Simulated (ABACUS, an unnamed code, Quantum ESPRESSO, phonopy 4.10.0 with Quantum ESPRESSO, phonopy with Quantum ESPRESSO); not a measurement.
**Dysprosium (P6_3/mmc): zone-centre modes from displaced atoms**

Is this structure of Dysprosium (P6_3/mmc) stable at the zone centre?

Method: DFT PBEsol, scalar-relativistic, plane waves, PseudoDojo norm-conserving, 4f in core pseudopotentials (first level), in Quantum ESPRESSO 7.5.

**1. Set-up**

The structure is hexagonal, space group P6_3/mmc (No. 194). The conventional cell has a = 3.590 Å, b = 3.590 Å, c = 5.647 Å, α = 90.00°, β = 90.00°, γ = 120.00°. Dy has 12 Dy at 3.50 to 3.59 Å nearest.

**2. A first look**

A cheap run with smearing and empty bands tells whether the crystal has a gap, which sets the smearing width and the k meshes later on.

This step: DFT PBEsol, scalar-relativistic, plane waves, norm-conserving pseudopotentials, 4f in core (unnamed code).

Contents of input.yaml:

```yaml
crystal:
  lattice:
    - [3.5903, 0.0, 0.0]
    - [-1.79515, 3.10929101, 0.0]
    - [0.0, 0.0, 5.6475]
  atoms:
    - { symbol: Dy, position: [0.33333333, 0.66666667, 0.25] }
    - { symbol: Dy, position: [0.66666667, 0.33333333, 0.75] }
kpoints:
  mp_grid: { grid: [6, 6, 4] }
hamiltonian:
  xc: pbesol
  pseudopotentials:
    kind: nc
    paw: { Dy: "pseudopotentials/pbe/nc/lanthanide_3plus/Dy.nc.paw" }
scf:
  occupations: { method: gaussian, width: 0.1 }
output:
  forces: true
  stress: true
  eigenvalues: true
```

On the command line:

```sh
$ dft run input.yaml --threads 2 --pin off --max-ram 5120MiB --backend cpu --events-out ev --progress --plain --runs-dir out
```

Numbers of over 12 decimals in the logs are rounded to 6 here.

Output:

```text
Warning: <dir> the record states the generating functional pbe (its physics header spells it `PBE`), which answers neither for hamiltonian.xc's functional nor for the pbesol family's — results may be inconsistent (PPs are generated against a specific XC)
Engine: dft, x86_64-unknown-linux-gnu
Pseudopotentials: kind: nc
Pseudopotential: Dy, nc, valence charge 11, recommended cutoff 625.861884 eV (normal), <dir>
Functional definition: PBEsol
  exchange = pbesol_x
  correlation = pbesol_c
Crystal: 2 atoms, lattice volume = 63.045 Å³
Basis set: ecut = 625.861884 eV, 2273 PW (Γ), exchange–correlation on 60×60×96 points (8 copies of the dense FFT grid, shifted against one another)
Bands: 15, of which v1, the nominal top of the filled ones, is band 11 counted from 1 (10 counted from 0)
Symmetry: 24 space group operations
Space group: P63/mmc (ITA 194), of the structure as read, at distance tolerance 4.0e-5 Å
k-points: 21 of 144
[...]
E_xc         = -588.587180
  E_vxc        = -398.973309  (∫ρ·V_xc dr)
  E_ewald      = -1592.689418
  E_smearing   = -0.024534  (= −TS)
  E_closure    = 0.000000  (closes the sum)
  Σ components = -2356.914841   (vs F -2356.914841, Δ=0.00e0)
--- Forces (eV/Å), atoms counted from 1 ---
  atom   1  Dy     0.00000000    -0.00000000     0.00000000
  atom   2  Dy     0.00000000     0.00000000     0.00000000
  max |Σ_I F_I| component: 1.39e-17 eV/Å
--- Stress (GPa, compression-positive) ---
       -1.834404       0.000000       0.000000
        0.000000      -1.834404       0.000000
        0.000000       0.000000      -2.447393
  P = ⅓ Tr σ = -2.0387 GPa (-20.387 kbar)
--- Band table (eV; the first three rows and the last of 21) ---
  k-point 0: bands = [... 7 lower, -12.6271, 5.0578, 7.9796, 11.4533, 11.9757, 11.9757, 12.3013, 12.6719]
  k-point 1: bands = [... 7 lower, -12.6857, 5.5093, 7.6980, 11.0410, 11.8115, 11.8115, 11.8913, 12.3334]
  k-point 2: bands = [... 7 lower, -12.7251, 6.6437, 6.6437, 11.1484, 11.1484, 11.8864, 11.8864, 11.8864]
  k-point 20: bands = [... 7 lower, -12.7564, 9.5814, 9.5814, 9.7932, 9.7932, 10.7501, 10.7501, 13.1197]
[key lines of the parts left out:]
SCF converged after 7 iterations
Free energy (F): -2356.914841 eV
Fermi energy:    10.235597 eV
```

Elapsed: 1.1 s, on 2 threads of Intel Xeon Platinum 8259CL at 2.50GHz (Skylake/Cascade Lake), shared host; peak memory 0.33 GiB; 2 s of CPU time.

Worked out from the results:

```yaml
pressure: -2.039 GPa
volume_per_atom: 31.52 Å³
gap_on_the_k_mesh: 0 eV
```

No gap opens on this mesh, so smearing is kept; the start stands at -2.0 GPa.

**3. The level's own cell, ABACUS PBEsol**

A level has its own equilibrium cell, which is sought here. Plane waves with 4f in core potentials: the basis doesn't move with the atoms and converges with the cutoff.

This step: DFT PBEsol, scalar-relativistic, plane waves, PseudoDojo norm-conserving, 4f in core pseudopotentials (ABACUS 3.10.1).

Contents of relax.py:

```python
import os
import numpy as np
from ase.io import read, write
import re
import subprocess
from ase.calculators.calculator import Calculator, all_changes
from ase.data import atomic_masses, atomic_numbers
from ase.units import Bohr, GPa
from ase.constraints import FixSymmetry
from ase.optimize import BFGS
from ase.filters import FrechetCellFilter

INPUT = """INPUT_PARAMETERS
calculation scf
basis_type pw
dft_functional pbesol
ecutwfc 48.0
pseudo_dir ../pseudo
smearing_method fd
smearing_sigma 0.00735
scf_thr 1e-10
scf_nmax 200
mixing_type broyden
mixing_beta 0.5
symmetry 1
cal_force 1
cal_stress 1
"""
KPT = "K_POINTS\n0\nGamma\n15 15 8 0 0 0\n"


class Abacus(Calculator):
    implemented_properties = ['energy', 'free_energy', 'forces', 'stress']

    def calculate(self, atoms=None, properties=None, system_changes=all_changes):
        super().calculate(atoms, properties, system_changes)
        a, d = self.atoms, self.directory
        elements = list(dict.fromkeys(a.symbols))
        stru = 'ATOMIC_SPECIES\n' + ''.join(f'{e} {atomic_masses[atomic_numbers[e]]:.4f} {e}.upf\n' for e in elements)
        stru += f'\nLATTICE_CONSTANT\n{1 / Bohr:.10f}\n\nLATTICE_VECTORS\n' + ''.join('%.10f %.10f %.10f\n' % tuple(v) for v in a.cell)
        stru += '\nATOMIC_POSITIONS\nDirect\n'
        for e in elements:
            x = a.get_scaled_positions(wrap=False)[a.symbols == e]
            stru += f'\n{e}\n0.0\n{len(x)}\n' + ''.join('%.10f %.10f %.10f 1 1 1\n' % tuple(v) for v in x)
        os.makedirs(d, exist_ok=True)
        for name, text in (('INPUT', INPUT), ('KPT', KPT), ('STRU', stru)):
            open(f'{d}/{name}', 'w').write(text)
        subprocess.run('abacus > abacus.out', shell=True, cwd=d, check=True)
        log = open(f'{d}/OUT.ABACUS/running_scf.log').read()
        if 'convergence has not been achieved' in log:
            raise RuntimeError('SCF not converged')
        rows = lambda head, n, k: np.array([l.split()[-3:] for l in log.split(head)[-1].split('\n') if len(l.split()) == k and re.search(r'\d\.\d', l)][:n], float)
        self.results['energy'] = self.results['free_energy'] = float(re.findall(r'!FINAL_ETOT_IS\s+(\S+)', log)[-1])
        self.results['forces'] = rows('TOTAL-FORCE (eV/Angstrom)', len(a), 4)
        if 'TOTAL-STRESS' in log:
            self.results['stress'] = -rows('TOTAL-STRESS (KBAR)', 3, 3).flat[[0, 4, 8, 5, 2, 1]] * 0.1 * GPa


def calculator(label):
    return Abacus(directory=label)

atoms = read('POSCAR')
atoms.set_constraint(FixSymmetry(atoms, symprec=1e-3))
atoms.calc = calculator('relax')
opt = BFGS(FrechetCellFilter(atoms), trajectory='relax.traj')
if not opt.run(fmax=0.002, steps=80):
    raise RuntimeError('relaxation not converged')
print('cell', atoms.cell.cellpar().round(4), 'volume per atom', round(atoms.get_volume() / len(atoms), 4))
```

Contents of POSCAR:

```
Dy
 1.0000000000000000
     3.5903000000000000    0.0000000000000000    0.0000000000000000
    -1.7951500000000000    3.1092910100000002    0.0000000000000000
     0.0000000000000000    0.0000000000000000    5.6475000000000000
 Dy 
   2
Direct
  0.3333333300000000  0.6666666700000001  0.2500000000000000
  0.6666666700000000  0.3333333300000000  0.7500000000000000
```

On the command line:

```sh
$ OMP_NUM_THREADS=2 python relax.py
```

Output:

```text
Info: Local MPI proc number: 1,OpenMP thread number: 2,Total thread number: 2,Local thread limit: 96
Info: Local MPI proc number: 1,OpenMP thread number: 2,Total thread number: 2,Local thread limit: 96
Info: Local MPI proc number: 1,OpenMP thread number: 2,Total thread number: 2,Local thread limit: 96
```

The run was cut off at its time limit.

The time allotted to this level ran out, so this level gives no phonons.

**4. Forces on displaced atoms, Quantum ESPRESSO PBEsol**

At the zone centre all cells move alike, so single atoms of the unit cell are moved, by 0.01 Å along the few directions that symmetry leaves unlike. Plane waves with 4f in core potentials: the basis doesn't move with the atoms and converges with the cutoff. No relaxation ended before, so this is the starting cell.

This step: DFT PBEsol, scalar-relativistic, plane waves, PseudoDojo norm-conserving, 4f in core pseudopotentials (Quantum ESPRESSO 7.5).

Contents of forces.py:

```python
import os
import numpy as np
from ase.io import read, write
from ase.calculators.espresso import Espresso, EspressoProfile
from glob import glob

def calculator(label):
    return Espresso(profile=EspressoProfile(command='mpirun -n 2 pw.x -nk 2', pseudo_dir=os.path.abspath('pseudo')), directory=label,
                    pseudopotentials={'Dy': 'Dy.upf'}, kpts=(15, 15, 8),
                    input_data=dict(ecutwfc=38.0, ecutrho=152.0, occupations='smearing', smearing='fd', degauss=0.00735, conv_thr=1e-10,
                                    mixing_beta=0.7, electron_maxstep=200, tprnfor=True, tstress=False, input_dft='pbesol'))

forces = []
for name in sorted(glob('POSCAR-*')):
    atoms = read(name, format='vasp')
    atoms.calc = calculator(name.replace('POSCAR', 'disp'))
    forces.append(atoms.get_forces())
    print(name, 'energy', round(atoms.get_potential_energy(), 6), 'eV  largest force', round(float(abs(forces[-1]).max()), 5), 'eV/A', flush=True)
np.save('forces.npy', np.array(forces))
```

POSCAR is that of step 3.

Contents of displace.py:

```python
import phonopy
from phonopy.interface.calculator import read_crystal_structure, write_supercells_with_displacements

cell, info = read_crystal_structure('POSCAR', interface_mode='vasp')
ph = phonopy.Phonopy(cell, supercell_matrix=[1, 1, 1], primitive_matrix='P')
ph.generate_displacements(distance=0.01)
write_supercells_with_displacements('vasp', ph.supercell, ph.supercells_with_displacements)
ph.save('phonopy_disp.yaml')
print(len(ph.supercells_with_displacements), 'displaced supercells of', len(ph.supercell), 'atoms')
```

On the command line:

```sh
$ python displace.py
$ python forces.py
```

Output:

```text
POSCAR-001 energy -2356.982727 eV  largest force 0.02573 eV/A
```

The largest force component is 0.026 eV/Å.

**5. From forces to phonons, Quantum ESPRESSO PBEsol**

Forces over shifts give the constants, symmetry fills in the rest, and the drift of the forces is removed so that the acoustic modes vanish at Γ.

Contents of phonons.py:

```python
import numpy as np
import phonopy

ph = phonopy.load('phonopy_disp.yaml', produce_fc=False, is_nac=False)
f = np.load('forces.npy')
ph.forces = f - f.mean(axis=1, keepdims=True)
ph.produce_force_constants()
ph.symmetrize_force_constants()
ph.run_qpoints([[0, 0, 0]])
print('THz', np.round(ph.qpoints.frequencies[0], 3))
ph.set_irreps([0, 0, 0], degeneracy_tolerance=0.05)
ph.show_irreps()
```

On the command line:

```sh
$ python phonons.py
```

Output:

```text
THz [0.    0.    0.    1.889 1.889 3.028]

-------------------------------
  Irreducible representations
-------------------------------
q-point: [0. 0. 0.]
Point group: 6/mmm
Point group at q-point: 6/mmm

Original rotation matrices:

     1         2         3         4         5         6
 --------  --------  --------  --------  --------  --------
  1  0  0  -1  0  0   1 -1  0  -1  1  0   0 -1  0   0  1  0
  0  1  0   0 -1  0   1  0  0  -1  0  0   1 -1  0  -1  1  0
  0  0  1   0  0 -1   0  0  1   0  0 -1   0  0  1   0  0 -1

     7         8         9        10        11        12
 --------  --------  --------  --------  --------  --------
 -1  0  0   1  0  0  -1  1  0   1 -1  0   0  1  0   0 -1  0
  0 -1  0   0  1  0  -1  0  0   1  0  0  -1  1  0   1 -1  0
  0  0  1   0  0 -1   0  0  1   0  0 -1   0  0  1   0  0 -1

    13        14        15        16        17        18
 --------  --------  --------  --------  --------  --------
  0 -1  0   0  1  0  -1  0  0   1  0  0  -1  1  0   1 -1  0
 -1  0  0   1  0  0  -1  1  0   1 -1  0   0  1  0   0 -1  0
  0  0 -1   0  0  1   0  0 -1   0  0  1   0  0 -1   0  0  1

    19        20        21        22        23        24
 --------  --------  --------  --------  --------  --------
  0  1  0   0 -1  0   1  0  0  -1  0  0   1 -1  0  -1  1  0
  1  0  0  -1  0  0   1 -1  0  -1  1  0   0 -1  0   0  1  0
  0  0 -1   0  0  1   0  0 -1   0  0  1   0  0 -1   0  0  1

Transformation matrix:

 1.000  0.000  0.000
 0.000  1.000  0.000
 0.000  0.000  1.000

Rotation matrices after transformation matrix:

     E         i        C6        S3        C3        S6
 --------  --------  --------  --------  --------  --------
  1  0  0  -1  0  0   1 -1  0  -1  1  0   0 -1  0   0  1  0
  0  1  0   0 -1  0   1  0  0  -1  0  0   1 -1  0  -1  1  0
  0  0  1   0  0 -1   0  0  1   0  0 -1   0  0  1   0  0 -1

    C2        sgh       C3        S6        C6        S3
 --------  --------  --------  --------  --------  --------
 -1  0  0   1  0  0  -1  1  0   1 -1  0   0  1  0   0 -1  0
  0 -1  0   0  1  0  -1  0  0   1  0  0  -1  1  0   1 -1  0
  0  0  1   0  0 -1   0  0  1   0  0 -1   0  0  1   0  0 -1

   C2''       sgv       C2'       sgd      C2''       sgv
 --------  --------  --------  --------  --------  --------
  0 -1  0   0  1  0  -1  0  0   1  0  0  -1  1  0   1 -1  0
 -1  0  0   1  0  0  -1  1  0   1 -1  0   0  1  0   0 -1  0
  0  0 -1   0  0  1   0  0 -1   0  0  1   0  0 -1   0  0  1

    C2'       sgd      C2''       sgv       C2'       sgd
 --------  --------  --------  --------  --------  --------
  0  1  0   0 -1  0   1  0  0  -1  0  0   1 -1  0  -1  1  0
  1  0  0  -1  0  0   1 -1  0  -1  1  0   0 -1  0   0  1  0
  0  0 -1   0  0  1   0  0 -1   0  0  1   0  0 -1   0  0  1

Character table:

  1 (  -0.000): Not found. Try adjusting tolerance value in IRREPS.
    ( 3,   0.0) ( 3, 180.0) ( 2,   0.0) ( 2, 180.0) ( 0,   0.0) ( 0,   0.0)
    ( 1, 180.0) ( 1,   0.0) ( 0,   0.0) ( 0,   0.0) ( 2,   0.0) ( 2, 180.0)
    ( 1, 180.0) ( 1,   0.0) ( 1, 180.0) ( 1,   0.0) ( 1, 180.0) ( 1,   0.0)
    ( 1, 180.0) ( 1,   0.0) ( 1, 180.0) ( 1,   0.0) ( 1, 180.0) ( 1,   0.0)

  4 (   1.889): E2g
    ( 2,   0.0) ( 2,   0.0) ( 1, 180.0) ( 1, 180.0) ( 1, 180.0) ( 1, 180.0)
    ( 2,   0.0) ( 2,   0.0) ( 1, 180.0) ( 1, 180.0) ( 1, 180.0) ( 1, 180.0)
    ( 0,   0.0) ( 0,   0.0) ( 0,   0.0) ( 0,   0.0) ( 0,   0.0) ( 0,   0.0)
    ( 0,   0.0) ( 0,   0.0) ( 0,   0.0) ( 0,   0.0) ( 0,   0.0) ( 0,   0.0)

  6 (   3.028): B1g
    ( 1,   0.0) ( 1,   0.0) ( 1, 180.0) ( 1, 180.0) ( 1,   0.0) ( 1,   0.0)
    ( 1, 180.0) ( 1, 180.0) ( 1,   0.0) ( 1,   0.0) ( 1, 180.0) ( 1, 180.0)
    ( 1, 180.0) ( 1, 180.0) ( 1,   0.0) ( 1,   0.0) ( 1, 180.0) ( 1, 180.0)
    ( 1,   0.0) ( 1,   0.0) ( 1, 180.0) ( 1, 180.0) ( 1,   0.0) ( 1,   0.0)
```

Numbers from this step:

* highest optical zone-centre mode (no LO-TO term): 101.0 cm⁻¹
* lowest optical zone-centre mode: 63.02 cm⁻¹

No LO-TO term; unit eigenvectors of the mass-weighted matrix. Modes at Γ:

```tsv
mode	frequency (cm⁻¹)
1	0.0
2	0.0
3	0.0
4	63.0
5	63.0
6	101.0
```

Displacements in mode 5 (63.0 cm⁻¹), the largest set to 1:
```
Dy1  1.00  0.00  0.00
Dy2 -1.00  0.00  0.00
```

Displacements in mode 6 (101.0 cm⁻¹), the largest set to 1:
```
Dy1  0.00  0.00  1.00
Dy2  0.00  0.00 -1.00
```

The lowest optical mode at Γ lies at 63 cm⁻¹.

**6. Summary of results**

| Property | Result |
| --- | --- |
| highest optical zone-centre mode (no LO-TO term) (first level) | 101.0 cm⁻¹ |

What this shows: With Quantum ESPRESSO PBEsol the optical modes of Dysprosium at the zone centre run from 63 to 101 cm⁻¹, so it is stable at Γ. No phonons were obtained from ABACUS PBEsol. These are harmonic frequencies in the cell as listed, which was not relaxed: anharmonic shifts and linewidths are left out, and soft modes can hang on that cell. Spin-orbit coupling is left out, which can matter for the heavy elements here. In a metal the frequencies hang on the k mesh and the smearing, most of all near Kohn anomalies. The 4f electrons are frozen in the core as for a trivalent ion, in files made for PBE, so their moments and any magnetic order are left out.

[Host names and launcher messages were left out of these logs when they were recorded.]

[Logs are printed without paths, hosts, clocks, repeated set-up lines and the standing remarks that a program may print on its own settings, such as how far it seeks lower states.]

[Hosts, paths, dates, database ids (printed as entryN), source tags and the programs' standing remarks are cut or masked in the printed files.]
